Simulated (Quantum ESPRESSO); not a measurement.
## Energy-loss spectra of CaSe at finite momentum

What would EELS show for CaSe at finite q? The cell comes from an older database entry, whose edges can differ from later determinations, mostly by under a per cent.

Calculated with Quantum ESPRESSO 7.5; DFT, PBE, plane waves with norm-conserving potentials (PseudoDojo), scalar-relativistic, Liouville-Lanczos linear response at finite momentum transfer.

The database entry behind the starting cell differs from later determinations by our own check (0.1 to 0.3 % short, probably kX units), so it need not match the best structure at ambient conditions.

## (1) Set-up

It takes space group Fm-3m (No. 225, cubic). Conventional cell: a = 5.912 Å, b = 5.912 Å, c = 5.912 Å, α = 90.00°, β = 90.00°, γ = 90.00°. Nearest to Se lie 6 Ca at 2.96 Å. Ca has 6 Se at 2.96 Å nearest. Farther neighbours and most contacts between anions are not listed.

## (2) Ground state

The self-consistent density comes first; it also tells whether there is a gap, which decides the occupations and the need for a Drude term.

This step: DFT, PBE, plane waves with norm-conserving potentials (PseudoDojo), scalar-relativistic, ground state (Quantum ESPRESSO 7.5).

The input, scf.in:

```
&control
  calculation = 'scf'
  prefix = 'x'
  outdir = './tmp'
  pseudo_dir = './'
  verbosity = 'high'
/
&system
  ibrav = 0
  nat = 2
  ntyp = 2
  ecutwfc = 70
  occupations = 'smearing'
  smearing = 'fd'
  degauss = 0.003675
  nbnd = 17
/
&electrons
  conv_thr = 1e-09
  electron_maxstep = 100
/
ATOMIC_SPECIES
  Se 1.0 Se.upf
  Ca 1.0 Ca.upf
CELL_PARAMETERS angstrom
  0.000000000000 2.956000000000 2.956000000000
  2.956000000000 0.000000000000 2.956000000000
  2.956000000000 2.956000000000 0.000000000000
ATOMIC_POSITIONS crystal
  Se 0.500000000000 0.500000000000 0.500000000000
  Ca 0.000000000000 0.000000000000 0.000000000000
K_POINTS automatic
  7 7 7 0 0 0
```

Command:

```bash
$ mpirun -n 4 pw.x -nk 4 -in scf.in
```

Log:

```text
for quantum simulation of materials; please cite

     using ibrav=0 with symmetry is DISCOURAGED, use correct ibrav instead

     G-vector sticks info
     --------------------
     sticks:   dense  smooth     PW     G-vecs:    dense   smooth      PW
     Sum        1201    1201    361                27581    27581    4381

     Using Slab Decomposition

     bravais-lattice index     =            0
     lattice parameter (alat)  =       7.8998  a.u.
[...]
hartree contribution      =      90.74058223 Ry
     xc contribution           =     -63.23926766 Ry
     ewald contribution        =    -177.31065453 Ry

     convergence has been achieved in   8 iterations

     XML data file, charge density, pseudopotentials, collected wavefunctions

                                        0.00s GPU  (     295 calls)

=------------------------------------------------------------------------------=
   JOB DONE.
=------------------------------------------------------------------------------=
[key lines of the parts left out:]
!    total energy              =    -320.18918402 Ry
the Fermi energy is     8.3799 ev
```

It took 5.8 s on 4 MPI ranks of Arm Neoverse V2, shared host; peak memory 0.07 GiB.

This step gave:

- total energy: -320.2 Ry
- gap on the k-mesh: 2.092 eV
- direct gap on the mesh: 3.001 eV

There is a gap, 2.09 eV on this mesh (points off the mesh can give less).

## (3) Ground state with the final occupations

With the gap or the metal settled, the ground state is repeated with the fitting occupations, and the later steps take its density.

Edit scf.in of step 2 so:

```diff
@@ -12,6 +12,3 @@
   ecutwfc = 70
-  occupations = 'smearing'
-  smearing = 'fd'
-  degauss = 0.003675
-  nbnd = 17
+  occupations = 'fixed'
 /
```

Command:

```bash
$ mpirun -n 4 pw.x -nk 4 -in scf.in
```

Log:

```text
[banner, memory and clock lines left out]

     using ibrav=0 with symmetry is DISCOURAGED, use correct ibrav instead

     G-vector sticks info

     bravais-lattice index     =            0
     lattice parameter (alat)  =       7.8998  a.u.
     unit-cell volume          =     348.6100 (a.u.)^3
     number of atoms/cell      =            2
     number of atomic types    =            2
     number of electrons       =        26.00
     number of Kohn-Sham states=           13
[...]
!    total energy              =    -320.18918402 Ry
     estimated scf accuracy    <          9.7E-10 Ry

     The total energy is the sum of the following terms:
     one-electron contribution =    -170.37953973 Ry
     hartree contribution      =      90.74022200 Ry
     xc contribution           =     -63.23921176 Ry
     ewald contribution        =    -177.31065453 Ry

     convergence has been achieved in   7 iterations

     XML data file, charge density, pseudopotentials, collected wavefunctions

                                        0.00s GPU  (     200 calls)
```

Elapsed: 4.2 s, on 4 MPI ranks; peak memory 0.07 GiB; 16 s of CPU time.

## (4) Loss function, TDDFT

The inverse dielectric function at finite momentum is what electrons and inelastic X-rays measure.

This step: DFT, PBE, plane waves with norm-conserving potentials (PseudoDojo), scalar-relativistic, Liouville-Lanczos linear response at finite momentum transfer (Quantum ESPRESSO 7.5).

The input, eels.in:

```
&lr_input
  prefix = 'x'
  outdir = './tmp'
  restart = .false.
/
&lr_control
  calculator = 'lanczos'
  itermax = 300
  q1 = 0.1996
  q2 = 0.0
  q3 = 0.0
  approximation = 'TDDFT'
  pseudo_hermitian = .true.
/
```

The input, spectrum.in:

```
&lr_input
  prefix = 'x'
  outdir = './tmp'
  eels = .true.
  itermax0 = 300
  itermax = 20000
  extrapolation = 'osc'
  epsil = 0.02205
  units = 1
  start = 0.0
  end = 40
  increment = 0.08
/
```

Command:

```bash
$ mpirun -n 4 turbo_eels.x -nk 4 -in eels.in
$ turbo_spectrum.x -in spectrum.in
```

Log:

```text
[banner, memory and clock lines left out]

     IMPORTANT: XC functional enforced from input :
     Exchange-correlation= PBE
                           (   1   4   3   4   0   0   0)
     Any further DFT definition will be discarded

     G-vector sticks info

     I. Timrov, N. Vast, R. Gebauer, and S. Baroni,
     Electron energy loss and inelastic x-ray scattering cross sections
     from time-dependent density-functional perturbation theory
     Phys. Rev. B 88, 064301 (2013); ibid. 91, 139901 (2015).

     I. Timrov, N. Vast, R. Gebauer, and S. Baroni,
     to time-dependent density-functional perturbation theory
     Comp. Phys. Commun. 196, 460 (2015).

     O. Motornyi, N. Vast, I. Timrov, O. Baseggio, S. Baroni, and A. Dal Corso
     Electron energy loss spectroscopy of bulk gold with ultrasoft
     pseudopotentials and the Liouville-Lanczos method
     Phys. Rev. B  102, 035156 (2020).

     Using the TDDFT approximation

     Transferred momentum: q = (   0.19960   0.00000   0.00000  ) in units 2*pi/a

     G-vector sticks info

     bravais-lattice index     =            0
     lattice parameter (alat)  =       7.8998  a.u.
     unit-cell volume          =     348.6100 (a.u.)^3
     number of atoms/cell      =            2
     number of atomic types    =            2
     number of electrons       =        26.00
     number of Kohn-Sham states=           13
     kinetic-energy cutoff     =      70.0000  Ry
     charge density cutoff     =     280.0000  Ry
     Exchange-correlation= PBE
                           (   1   4   3   4   0   0   0)

     celldm(1)=   7.899840  celldm(2)=   0.000000  celldm(3)=   0.000000
     celldm(4)=   0.000000  celldm(5)=   0.000000  celldm(6)=   0.000000

     crystal axes: (cart. coord. in units of alat)
               a(1) = (   0.000000   0.707107   0.707107 )
               a(2) = (   0.707107   0.000000   0.707107 )
               a(3) = (   0.707107   0.707107   0.000000 )

     reciprocal axes: (cart. coord. in units 2 pi/alat)
               b(1) = ( -0.707107  0.707107  0.707107 )
               b(2) = (  0.707107 -0.707107  0.707107 )
               b(3) = (  0.707107  0.707107 -0.707107 )

     ./Se.upf
     Pseudo is Norm-conserving + core correction, Zval = 16.0
     Generated using ONCVPSP code by D. R. Hamann
     Using radial grid of 1214 points,  6 beta functions with:
                l(1) =   0
                l(2) =   0
                l(3) =   1
                l(4) =   1
                l(5) =   2
                l(6) =   2

     ./Ca.upf
     Pseudo is Norm-conserving + core correction, Zval = 10.0
     Generated using ONCVPSP code by D. R. Hamann
     Using radial grid of 1766 points,  6 beta functions with:
                l(1) =   0
                l(2) =   0
                l(3) =   1
                l(4) =   1
                l(5) =   2
                l(6) =   2

     atomic species   valence    mass     pseudopotential
     Se               16.00     1.00000     Se( 1.00)
     Ca               10.00     1.00000     Ca( 1.00)

     48 Sym. Ops., with inversion, found

   Cartesian axes

     site n.     atom                  positions (alat units)
         1        Se     tau(   1) = (   0.7071068   0.7071068   0.7071068  )
         2        Ca     tau(   2) = (   0.0000000   0.0000000   0.0000000  )

     number of k points=   140

     Number of k-points >= 100: set verbosity='high' to print them.

     Dense  grid:    27581 G-vectors     FFT dimensions: (  45,  45,  45)

     The potential is recalculated from file :

     Starting wfcs are   14 atomic wfcs

     Band Structure Calculation
     Davidson diagonalization with overlap

     ethr =  1.00E-11,  avg # of iterations = 18.4

     End of band structure calculation

     Number of k-points >= 100: set verbosity='high' to print the bands.

     highest occupied level (ev):     7.4142

     XML data file, pseudopotentials, collected wavefunctions

     bravais-lattice index     =            0
     lattice parameter (a_0)   =       7.8998  a.u.
     unit-cell volume          =     348.6100 (a.u.)^3
     number of atoms/cell      =            2
     number of atomic types    =            2
     kinetic-energy cut-off    =      70.0000  Ry
     charge density cut-off    =     280.0000  Ry
     Exchange-correlation= PBE
                           (   1   4   3   4   0   0   0)

     celldm(1)=    7.89984  celldm(2)=    0.00000  celldm(3)=    0.00000
     celldm(4)=    0.00000  celldm(5)=    0.00000  celldm(6)=    0.00000

     crystal axes: (cart. coord. in units of a_0)
               a(1) = (  0.0000  0.7071  0.7071 )
               a(2) = (  0.7071  0.0000  0.7071 )
               a(3) = (  0.7071  0.7071  0.0000 )

     reciprocal axes: (cart. coord. in units 2 pi/a_0)
               b(1) = ( -0.7071  0.7071  0.7071 )
               b(2) = (  0.7071 -0.7071  0.7071 )
               b(3) = (  0.7071  0.7071 -0.7071 )

     Atoms inside the unit cell:

   Cartesian axes

     site n.  atom      mass           positions (a_0 units)
        1     Se      1.0000   tau( 1) = (    0.70711    0.70711    0.70711  )
        2     Ca      1.0000   tau( 2) = (    0.00000    0.00000    0.00000  )

      8 Sym.Ops. (no q -> -q+G )

                                    s                        frac. trans.

      isym =  1     identity

 cryst.   s( 1) = (     1          0          0      )
                  (     0          1          0      )
                  (     0          0          1      )

 cart.    s( 1) = (  1.0000000 -0.0000000  0.0000000 )
                  ( -0.0000000  1.0000000  0.0000000 )
                  ( -0.0000000  0.0000000  1.0000000 )

 cryst.   s( 2) = (    -1          0          0      )
                  (    -1          0          1      )
                  (    -1          1          0      )

 cart.    s( 2) = (  1.0000000  0.0000000 -0.0000000 )
                  ( -0.0000000 -1.0000000 -0.0000000 )
                  ( -0.0000000 -0.0000000 -1.0000000 )

 cryst.   s( 3) = (     0         -1          1      )
                  (     0          0          1      )
                  (    -1          0          1      )

 cart.    s( 3) = (  1.0000000 -0.0000000 -0.0000000 )
                  ( -0.0000000 -0.0000000  1.0000000 )
                  ( -0.0000000 -1.0000000  0.0000000 )

 cryst.   s( 4) = (     0          1         -1      )
                  (    -1          1          0      )
                  (     0          1          0      )

 cart.    s( 4) = (  1.0000000  0.0000000  0.0000000 )
                  ( -0.0000000  0.0000000 -1.0000000 )
                  ( -0.0000000  1.0000000 -0.0000000 )

 cryst.   s( 5) = (     0         -1          1      )
[...]
cart.    s( 5) = (  1.0000000 -0.0000000 -0.0000000 )
[...]
cryst.   s( 6) = (     0          1         -1      )
[...]
cart.    s( 6) = (  1.0000000  0.0000000  0.0000000 )
[...]
cryst.   s( 7) = (    -1          0          0      )
                  (    -1          1          0      )
                  (    -1          0          1      )

 cart.    s( 7) = (  1.0000000 -0.0000000  0.0000000 )
                  ( -0.0000000 -0.0000000 -1.0000000 )
                  ( -0.0000000 -1.0000000 -0.0000000 )

 cryst.   s( 8) = (     1          0          0      )
                  (     0          0          1      )
                  (     0          1          0      )

 cart.    s( 8) = (  1.0000000  0.0000000 -0.0000000 )
                  ( -0.0000000  0.0000000  1.0000000 )
                  ( -0.0000000  1.0000000  0.0000000 )

     G cutoff =  442.6239  (  27581 G-vectors)     FFT grid: ( 45, 45, 45)
     number of k points=   140
                       cart. coord. in units 2pi/a_0
        k(    1) = (   0.0000000   0.0000000   0.0000000), wk =   0.0058309
        k(    2) = (   0.1996000   0.0000000   0.0000000), wk =   0.0000000
        k(    3) = (   0.1010153   0.1010153  -0.1010153), wk =   0.0233236
        k(    4) = (   0.3006153   0.1010153  -0.1010153), wk =   0.0000000
        k(    5) = (   0.2020305   0.2020305  -0.2020305), wk =   0.0233236
        k(    6) = (   0.4016305   0.2020305  -0.2020305), wk =   0.0000000
        k(    7) = (   0.3030458   0.3030458  -0.3030458), wk =   0.0233236
        k(    8) = (   0.5026458   0.3030458  -0.3030458), wk =   0.0000000
        k(    9) = (   0.2020305  -0.0000000   0.0000000), wk =   0.0058309
        k(   10) = (   0.4016305  -0.0000000   0.0000000), wk =   0.0000000
        k(   11) = (   0.3030458   0.1010153  -0.1010153), wk =   0.0233236
        k(   12) = (   0.5026458   0.1010153  -0.1010153), wk =   0.0000000
        k(   13) = (   0.4040610   0.2020305  -0.2020305), wk =   0.0233236
        k(   14) = (   0.6036610   0.2020305  -0.2020305), wk =   0.0000000
        k(   15) = (  -0.2020305  -0.4040610   0.4040610), wk =   0.0233236
        k(   16) = (  -0.0024305  -0.4040610   0.4040610), wk =   0.0000000
[...]
k(  133) = (   0.6060915   0.4040610   0.0000000), wk =   0.0233236
        k(  134) = (   0.8056915   0.4040610   0.0000000), wk =   0.0000000
        k(  135) = (  -0.6060915   0.4040610   0.0000000), wk =   0.0233236
        k(  136) = (  -0.4064915   0.4040610   0.0000000), wk =   0.0000000
        k(  137) = (  -0.4040610   0.6060915  -0.0000000), wk =   0.0233236
        k(  138) = (  -0.2044610   0.6060915  -0.0000000), wk =   0.0000000
        k(  139) = (   0.4040610   0.6060915   0.0000000), wk =   0.0233236
        k(  140) = (   0.6036610   0.6060915   0.0000000), wk =   0.0000000

     ./Se.upf
     Pseudo is Norm-conserving + core correction, Zval = 16.0
     Generated using ONCVPSP code by D. R. Hamann
     Using radial grid of 1214 points,  6 beta functions with:
                l(1) =   0
                l(2) =   0
                l(3) =   1
                l(4) =   1
                l(5) =   2
                l(6) =   2

     ./Ca.upf
     Pseudo is Norm-conserving + core correction, Zval = 10.0
     Generated using ONCVPSP code by D. R. Hamann
     Using radial grid of 1766 points,  6 beta functions with:
                l(1) =   0
                l(2) =   0
                l(3) =   1
                l(4) =   1
                l(5) =   2
                l(6) =   2

     LANCZOS LINEAR-RESPONSE SPECTRUM CALCULATION

     Using the pseudo-Hermitian Lanczos algorithm

     Number of Lanczos iterations =    300

     Lanczos iteration:      1
     alpha(00000001)=  0.000000
     beta (00000001)=  0.794211
     gamma(00000001)=  0.794211
     z1=       1  0.000000000000000E+00  0.000000000000000E+00

     Lanczos iteration:      2
     alpha(00000002)=  0.000000
     beta (00000002)= 22.162407
     gamma(00000002)= 22.162407
     z1=       1  0.358359593687922E-01  0.630373683194342E-17

     Lanczos iteration:      3
     alpha(00000003)=  0.000000
     beta (00000003)= 29.335383
     gamma(00000003)= 29.335383
     z1=       1  0.000000000000000E+00  0.000000000000000E+00

     Lanczos iteration:      4
     alpha(00000004)=  0.000000
     beta (00000004)= 34.007202
     gamma(00000004)= 34.007202
     z1=       1 -0.309129101112200E-01 -0.941103613596069E-15

     Lanczos iteration:      5
     alpha(00000005)=  0.000000
     beta (00000005)= 38.012908
     gamma(00000005)= 38.012908
     z1=       1  0.000000000000000E+00  0.000000000000000E+00

     Lanczos iteration:      6
     alpha(00000006)=  0.000000
     beta (00000006)= 37.088532
     gamma(00000006)= 37.088532
     z1=       1  0.316833685210607E-01  0.177552131676114E-14

     Lanczos iteration:      7
     alpha(00000007)=  0.000000
     beta (00000007)= 39.915204
     gamma(00000007)= 39.915204
     z1=       1  0.000000000000000E+00  0.000000000000000E+00

     Lanczos iteration:      8
     alpha(00000008)=  0.000000
     beta (00000008)= 35.796691
     gamma(00000008)= 35.796691
     z1=       1 -0.353286317937670E-01 -0.255914408210058E-14

     Lanczos iteration:      9
     alpha(00000009)=  0.000000
     beta (00000009)= 37.305550
     gamma(00000009)= 37.305550
     z1=       1  0.000000000000000E+00  0.000000000000000E+00

     Lanczos iteration:     10
     alpha(00000010)=  0.000000
     beta (00000010)= 33.706496
     gamma(00000010)= 33.706496
     z1=       1  0.391008905840529E-01  0.312667051410052E-14

[... 280 further cycles ...]
     Lanczos iteration:    291
     alpha(00000291)=  0.000000
     beta (00000291)= 36.187486
     gamma(00000291)= 36.187486
     z1=       1  0.000000000000000E+00  0.000000000000000E+00

     Lanczos iteration:    292
     alpha(00000292)=  0.000000
     beta (00000292)= 36.579399
     gamma(00000292)= 36.579399
     z1=       1 -0.549585102188506E-02  0.318317758559182E-14

     Lanczos iteration:    293
     alpha(00000293)=  0.000000
     beta (00000293)= 36.454567
     gamma(00000293)= 36.454567
     z1=       1  0.000000000000000E+00  0.000000000000000E+00

     Lanczos iteration:    294
     alpha(00000294)=  0.000000
     beta (00000294)= 36.556453
     gamma(00000294)= 36.556453
     z1=       1  0.548053357765224E-02 -0.388203625004121E-14

     Lanczos iteration:    295
     alpha(00000295)=  0.000000
     beta (00000295)= 36.243087
     gamma(00000295)= 36.243087
     z1=       1  0.000000000000000E+00  0.000000000000000E+00

     Lanczos iteration:    296
     alpha(00000296)=  0.000000
     beta (00000296)= 36.705631
     gamma(00000296)= 36.705631
     z1=       1 -0.541147096923244E-02  0.460404024428099E-14

     Lanczos iteration:    297
     alpha(00000297)=  0.000000
     beta (00000297)= 36.360724
     gamma(00000297)= 36.360724
     z1=       1  0.000000000000000E+00  0.000000000000000E+00

     Lanczos iteration:    298
     alpha(00000298)=  0.000000
     beta (00000298)= 36.708904
     gamma(00000298)= 36.708904
     z1=       1  0.536014376708438E-02 -0.533960458366809E-14

     Lanczos iteration:    299
     alpha(00000299)=  0.000000
     beta (00000299)= 36.222067
     gamma(00000299)= 36.222067
     z1=       1  0.000000000000000E+00  0.000000000000000E+00

     Lanczos iteration:    300
     alpha(00000300)=  0.000000
     beta (00000300)= 36.619609
     gamma(00000300)= 36.619609
     z1=       1 -0.530195418373121E-02  0.613381365579956E-14
     End of Lanczos iterations

     Finished linear response calculation...

                                        0.00s GPU  (     150 calls)
                                        0.00s GPU  (    2700 calls)

     US routines

     EELS routines
                                        0.00s GPU  (     150 calls)
```

Run time: 3.7 min. Hardware: 4 MPI ranks; peak memory 0.21 GiB.

This step gave:

* f-sum rule violated by: 61.68 %
* centre of weight of the strongest loss peak in the window: 15.36 eV

(Continued in part 2 of 2.)

[Machine, clock, banner and «Message from routine» lines are left out of the logs.]

[Logs are printed without paths, hosts, clocks, repeated set-up lines and the standing remarks that a program may print on its own settings, such as how far it seeks lower states.]

[Hosts, paths, dates, database ids (printed as entryN), source tags and the programs' standing remarks are cut or masked in the printed files.]
